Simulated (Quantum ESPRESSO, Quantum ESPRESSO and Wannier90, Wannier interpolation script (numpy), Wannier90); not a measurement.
# W: spin Hall conductivity from Wannier functions

Aim: the intrinsic spin Hall conductivity of W and its change with filling.

Main program and level: Quantum ESPRESSO and Wannier90; PBE, plane waves, spinors with spin–orbit coupling; Wannier interpolation.

Report form: the programs' logs are mostly left out.

### Step 1. The starting structure

Symmetry: Im-3m, No. 229, cubic system. The conventional cell has a = 3.165 Å, b = 3.165 Å, c = 3.165 Å, α = 90.00°, β = 90.00°, γ = 90.00°. Nearest to W lie 8 W at 2.74 Å.

The cell is taken from the Crystallography Open Database. 

### Step 2. The state with spin–orbit coupling

A spin Hall current needs spin–orbit coupling here, so the states are spinors from the start. The run fixes the density and the energy scale for the windows of the Wannier step.

scf.in reads:

```
&control
  calculation = 'scf', prefix = 'w', outdir = './tmp', pseudo_dir = './pseudo'
/
&system
  ibrav = 0, nat = 1, ntyp = 1
  ecutwfc = 63
  occupations = 'smearing', smearing = 'fd', degauss = 0.003675
  nbnd = 29
  noncolin = .true., lspinorb = .true.
/
&electrons
  conv_thr = 1e-09, mixing_beta = 0.4, mixing_mode = 'plain', electron_maxstep = 100
/
CELL_PARAMETERS angstrom
 -1.58234500 1.58234500 1.58234500
 1.58234500 -1.58234500 1.58234500
 1.58234500 1.58234500 -1.58234500
ATOMIC_SPECIES
 W 1.0 W.upf
ATOMIC_POSITIONS crystal
 W 0.00000000 0.00000000 0.00000000
K_POINTS automatic
 9 9 9 0 0 0
```

Launch:

```sh
> OMP_NUM_THREADS=1 mpirun -n 4 pw.x -nk 4 -in scf.in > scf.out
```

Run time: 12 s. Hardware: 4 MPI ranks of AMD EPYC 7R13 (Zen 3), shared host.

Numbers from this step:

```yaml
fermi_energy: 22.66 eV
```

The run, held to time reversal, converged; its Fermi energy lies at 22.66 eV on this program's zero.

### Step 3. Reference path

A path that lies mostly off the mesh serves as the test of the interpolation.

bands.in reads:

```
&control
  calculation = 'bands', prefix = 'w', outdir = './tmp', pseudo_dir = './pseudo', verbosity = 'low'
/
&system
  ibrav = 0, nat = 1, ntyp = 1
  ecutwfc = 63
  occupations = 'smearing', smearing = 'fd', degauss = 0.003675
  nbnd = 29
  noncolin = .true., lspinorb = .true.
/
&electrons
  conv_thr = 1e-09, mixing_beta = 0.4, mixing_mode = 'plain', electron_maxstep = 100, diago_full_acc = .true.
/
CELL_PARAMETERS angstrom
 -1.58234500 1.58234500 1.58234500
 1.58234500 -1.58234500 1.58234500
 1.58234500 1.58234500 -1.58234500
ATOMIC_SPECIES
 W 1.0 W.upf
ATOMIC_POSITIONS crystal
 W 0.00000000 0.00000000 0.00000000
K_POINTS crystal_b
6
 0.00000000 0.00000000 0.00000000 10
 0.50000000 -0.50000000 0.50000000 10
 -0.00000000 0.00000000 0.50000000 10
 0.00000000 0.00000000 0.00000000 10
 0.25000000 0.25000000 0.25000000 10
 0.50000000 -0.50000000 0.50000000 10
```

Launch:

```sh
> OMP_NUM_THREADS=1 mpirun -n 4 pw.x -nk 4 -in bands.in > bands.out
```

It took 9.5 s on 4 MPI ranks; 37 s of CPU time.

### Step 4. Non-self-consistent run

This interface needs every point of a uniform mesh, without symmetry, and many empty states for the outer window.

nscf.in reads:

```
&control
  calculation = 'nscf', prefix = 'w', outdir = './tmp', pseudo_dir = './pseudo', verbosity = 'low'
/
&system
  ibrav = 0, nat = 1, ntyp = 1
  ecutwfc = 63
  occupations = 'smearing', smearing = 'fd', degauss = 0.003675
  nbnd = 46
  noncolin = .true., lspinorb = .true.
  nosym = .true., noinv = .true.
/
&electrons
  conv_thr = 1e-09, mixing_beta = 0.4, mixing_mode = 'plain', electron_maxstep = 100, diago_full_acc = .true.
/
CELL_PARAMETERS angstrom
 -1.58234500 1.58234500 1.58234500
 1.58234500 -1.58234500 1.58234500
 1.58234500 1.58234500 -1.58234500
ATOMIC_SPECIES
 W 1.0 W.upf
ATOMIC_POSITIONS crystal
 W 0.00000000 0.00000000 0.00000000
K_POINTS crystal
216
 0.0000000000 0.0000000000 0.0000000000 0.00462963
 0.0000000000 0.0000000000 0.1666666667 0.00462963
 0.0000000000 0.0000000000 0.3333333333 0.00462963
 ... (the rest of the uniform mesh)
```

Launch:

```sh
> OMP_NUM_THREADS=1 mpirun -n 4 pw.x -nk 4 -in nscf.in > nscf.out
```

The job ended after 57 s (4 MPI ranks; 3.8 min of CPU time).

### Step 5. Overlaps, projections and spin matrices

Overlaps between neighbouring points give spreads and the position operator; the spin matrices serve the spin current.

pw2wan.in reads:

```
&inputpp
  outdir = './tmp', prefix = 'w', seedname = 'w'
  write_mmn = .true., write_amn = .true., write_spn = .true., spn_formatted = .true.
/
```

Launch:

```sh
> OMP_NUM_THREADS=1 mpirun -n 4 pw2wannier90.x -in pw2wan.in > pw2wannier90.out
```

Elapsed: 17 s, on 4 MPI ranks.

### Step 6. Subspace and localisation

Wannier90 first disentangles the subspace, then fixes the gauge.

w.win reads:

```
num_wann = 18
num_bands = 38
exclude_bands = 1-8
dis_win_max = 64.8
dis_froz_max = 25.66
dis_num_iter = 200
dis_conv_tol = 1e-7
dis_mix_ratio = 0.8
num_iter = 200
conv_tol = 1e-6
conv_window = 4
num_print_cycles = 50
guiding_centres = true
spinors = true
spn_formatted = true
write_u_matrices = true
begin projections
f=0.000000,0.000000,0.000000:s;p;d
end projections
begin unit_cell_cart
ang
 -1.58234500 1.58234500 1.58234500
 1.58234500 -1.58234500 1.58234500
 1.58234500 1.58234500 -1.58234500
end unit_cell_cart
begin atoms_frac
W 0.00000000 0.00000000 0.00000000
end atoms_frac
mp_grid = 6 6 6
begin kpoints
 0.0000000000 0.0000000000 0.0000000000
 0.0000000000 0.0000000000 0.1666666667
 0.0000000000 0.0000000000 0.3333333333
 ... (the rest of the uniform mesh)
end kpoints
```

Launch:

```sh
> OMP_NUM_THREADS=1 mpirun -n 4 wannier90.x w > wannier90.out
```

Numbers from this step:

```
gauge-invariant spread : 16.69 Å²
diagonal spread        : 0.004484 Å²
off-diagonal spread    : 3.250 Å²
total spread           : 19.95 Å²
```

### Step 7. Check of the interpolation

Before any sum the model is held against the path.

w.win reads:

```
(the same file with)
geninterp = true
```

Launch:

```sh
> OMP_NUM_THREADS=1 postw90.x w > geninterp.out
```

Wannier model against the run's bands. Electronic bands along the path, in eV, zero at the Fermi level; # counts the bands kept:

```tsv
point	#3	#4	#5	#6	#7	#8	#9	#10
Γ	-1.52	-1.52	-1.52	-1.52	-1.01	-1.01	2.23	2.23
halfway	-2.88	-2.88	-0.92	-0.92	-0.40	-0.40	1.31	1.31
H	-5.94	-5.94	4.86	4.86	4.86	4.86	5.59	5.59
halfway	-3.80	-3.80	-0.88	-0.88	0.15	0.15	5.60	5.60
N	-3.68	-3.68	0.47	0.47	2.05	2.05	3.18	3.18
halfway	-2.67	-2.66	-2.01	-2.01	1.42	1.42	1.61	1.61
Γ	-1.52	-1.52	-1.52	-1.52	-1.01	-1.01	2.23	2.23
halfway	-3.11	-3.11	-3.00	-3.00	2.04	2.05	2.40	2.41
P	-2.94	-2.94	-2.94	-2.93	3.21	3.21	3.21	3.21
halfway	-3.52	-3.50	-3.46	-3.46	2.52	2.53	2.93	2.94
H	-5.94	-5.94	4.86	4.86	4.86	4.86	5.59	5.59
```

The same for DFT:

```tsv
point	#3	#4	#5	#6	#7	#8	#9	#10
Γ	-1.52	-1.52	-1.52	-1.52	-1.01	-1.01	2.23	2.23
H	-5.94	-5.94	4.86	4.86	4.86	4.86	5.59	5.59
N	-3.68	-3.68	0.47	0.47	2.05	2.05	3.07	3.07
Γ	-1.52	-1.52	-1.52	-1.52	-1.01	-1.01	2.23	2.23
P	-2.89	-2.89	-2.89	-2.89	3.24	3.24	3.24	3.24
H	-5.94	-5.94	4.86	4.86	4.86	4.86	5.59	5.59
```

Numbers from this step:

| Item | Value |
| --- | --- |
| miss along the path near the Fermi energy, r.m.s. | 0.0128 eV |
| miss along the path near the Fermi energy, largest | 0.0467 eV |

### Step 8. Sums over the zone

Now the model is summed over the zone. Several meshes show the convergence; the finer ones use the symmetry of the state to skip equivalent points.

A script takes Wannier90's subspace and gauge as they are, with no iterations of its own, and reads the exact spin matrices. Pairs of states closer than 0.02 eV are damped in the spin and orbital sums (the key broadening serves the optics alone). Meshes are rounded to multiples of the Wannier mesh, and the results are averaged over the point group, which imposes its zeros and equalities. The key l_leaves_out drops the listed p shells from the orbital operator. 

berry.in reads:

```
seed = w
model = wannier90
reduce_mesh = true
fermi_energy = 22.66284
temperature = 300
threads = 4
electrons = 6
meshes = 42 42 42  96 96 96  138 138 138
outer_window = 12.73 64.8
frozen_window = 12.73 25.66
l_leaves_out = 2  # p shells of the metals
broadening = 0.05
```

Launch:

```sh
> python berry.py berry.in
```

Elapsed: 26 s, on 4 threads; peak memory 0.33 GiB.

Counting electrons on the dense mesh moves the Fermi energy by -77 meV from the typed one; the mesh and smearing of the self-consistent run and the miss of the model all enter. All sums of the script use the moved value.

The model follows the run's bands within 1.5 eV of the Fermi energy to 13 meV r.m.s. and 47 meV at worst, inside the 50 and 400 meV that were set as limits.

On the meshes from coarse to fine the spin Hall component z:xy at 300 K reads -823, -825 and -824 (hbar/e) S/cm. The last step changes it by under 1 %, so at the Fermi energy the sum has settled for this model.

T = 300 K, mesh [138, 138, 138]. Table of spin Hall conductivity, z:xy = x:yz = y:zx by shift of the Fermi energy, zero at the neutral filling:

```tsv
shift of the Fermi energy (eV)	spin Hall conductivity, z:xy = x:yz = y:zx ((hbar/e) S/cm)
-1.50	-561
-1.35	-764
-1.20	-906
-1.05	-1009
-0.95	-1068
-0.80	-1105
-0.65	-1064
-0.50	-1014
-0.35	-960
-0.20	-903
-0.05	-844
0.00	-824
0.05	-806
0.20	-738
0.35	-636
0.50	-546
0.65	-475
0.80	-420
0.95	-378
1.05	-355
1.20	-327
1.35	-305
1.50	-283
```

Lorentzian half width 0.05 eV; sound only where both levels lie in the frozen window. Interband conductivity, Re xx = Re yy = Re zz against photon energy:

photon energy (eV), interband conductivity, Re xx = Re yy = Re zz (S/cm) and a bar:
```
    0.000        300 
    0.200        384 
    0.400       1384 ##
    0.600       1471 ##
    0.800       3518 #####
    1.000       4145 ######
    1.200       3891 #####
    1.400       3999 ######
    1.600       5083 #######
    1.800       6421 #########
    2.000       7122 ##########
    2.200       7607 ###########
    2.400       7892 ############
    2.600       7878 ############
    2.800       8225 ############
    3.000       8728 #############
    3.200       9422 ##############
    3.400       9735 ##############
    3.600       9747 ##############
    3.800       9733 ##############
    4.000       9825 ###############
    4.200      10167 ###############
    4.400      10868 ################
    4.600      11479 #################
    4.800      12501 ###################
    5.000      15819 ########################
    5.200      18945 #############################
    5.400      19913 ##############################
    5.600      16456 #########################
    5.800      13217 ####################
    6.000      10678 ################
```

### Step 9. Spin Hall conductivity by postw90

postw90 gives one component by its own formula, as a check of size and sign.

w.win reads:

```
(the same file with)
berry = true
berry_task = shc
shc_method = qiao
berry_kmesh = 30 30 30
shc_alpha = 1
shc_beta = 2
shc_gamma = 3
kubo_adpt_smr = false
kubo_smr_fixed_en_width = 0.1
fermi_energy_min = 21.6628
fermi_energy_max = 23.6628
fermi_energy_step = 0.1
```

Launch:

```sh
> OMP_NUM_THREADS=1 mpirun -n 4 postw90.x w > shc.out
```

T = 0 K, mesh [30, 30, 30]. The spin Hall conductivity, z:xy by shift of the Fermi energy, zero at the Fermi energy typed for the model:

```tsv
shift of the Fermi energy (eV)	spin Hall conductivity, z:xy ((hbar/e) S/cm)
-1.000	-1063
-0.900	-1102
-0.800	-1080
-0.700	-1021
-0.600	-1001
-0.500	-952
-0.400	-923
-0.300	-908
-0.200	-901
-0.100	-818
0.000	-770
0.100	-688
0.200	-655
0.300	-663
0.400	-531
0.500	-487
0.600	-437
0.700	-393
0.800	-361
0.900	-347
1.000	-326
```

The scan is centred on the Fermi energy typed for the model. At zero temperature and on this coarse mesh it is a rough check: at zero shift it gives -770, and the dense sum at 300 K gave -824 for this component, at a Fermi energy moved by -77 meV. The two also damp close pairs of states differently (0.1 and 0.02 eV), which matters where spin–orbit splittings are that small.

### Step 10. Size in conductance quanta

The volume an atom is 15.85 Å³, and its cube root, d = 2.51 Å, serves as a length scale. One conductance quantum over that length gives (e²/h)/d = 3.874×10⁻⁵ S / 2.51×10⁻⁸ cm = 1543 S/cm. The computed -824 (ħ/e) × S/cm is -0.53 of that. For a sample with a resistivity of 50 μΩ cm (σ = 2×10⁴ S/cm, a value assumed for the example) the spin Hall angle, θ = (2e/ħ) σ_s/σ, would be 2 × -824/20000 = -8.2 %; authors who leave out the factor 2 quote half of that.

### Step 11. Outcome

```yaml
spin_hall_conductivity_z_xy_spin_current_field_at_300_k: -824 (hbar/e) S/cm
wannier_functions: 18, miss along the path 13 meV r.m.s. near the Fermi energy
```

In words: The spin Hall conductivity z:xy is -824 (hbar/e) S/cm, a sizeable value. Within ±1.0 eV this spin Hall component is largest in size, about -1105, with the Fermi energy shifted by -0.80 eV; away from zero shift the mesh wasn't checked. Along the transition series the intrinsic spin Hall conductivity tends to be negative up to about seven s and d electrons an atom and positive beyond, following the sign of L·S. This crystal has 6, and its sign follows the trend. Only the intrinsic part is computed; wherever there are carriers, scattering adds side-jump and skew parts of either sign.

[Logs and program files are shortened in this print: banners, set-up blocks, solver, clock and traceback lines can be left out without a mark of their own.]

[Logs are printed without paths, hosts, clocks, repeated set-up lines and the standing remarks that a program may print on its own settings, such as how far it seeks lower states.]

[Hosts, paths, dates, database ids (printed as entryN), source tags and the programs' standing remarks are cut or masked in the printed files.]

[Where a cell is said to come from a database of computed structures, the database is the Materials Project.]

[Lattice constants of own cells that a recipe calls measured were typed without a cited source.]

[This study's Quantum ESPRESSO runs used version 7.5.]
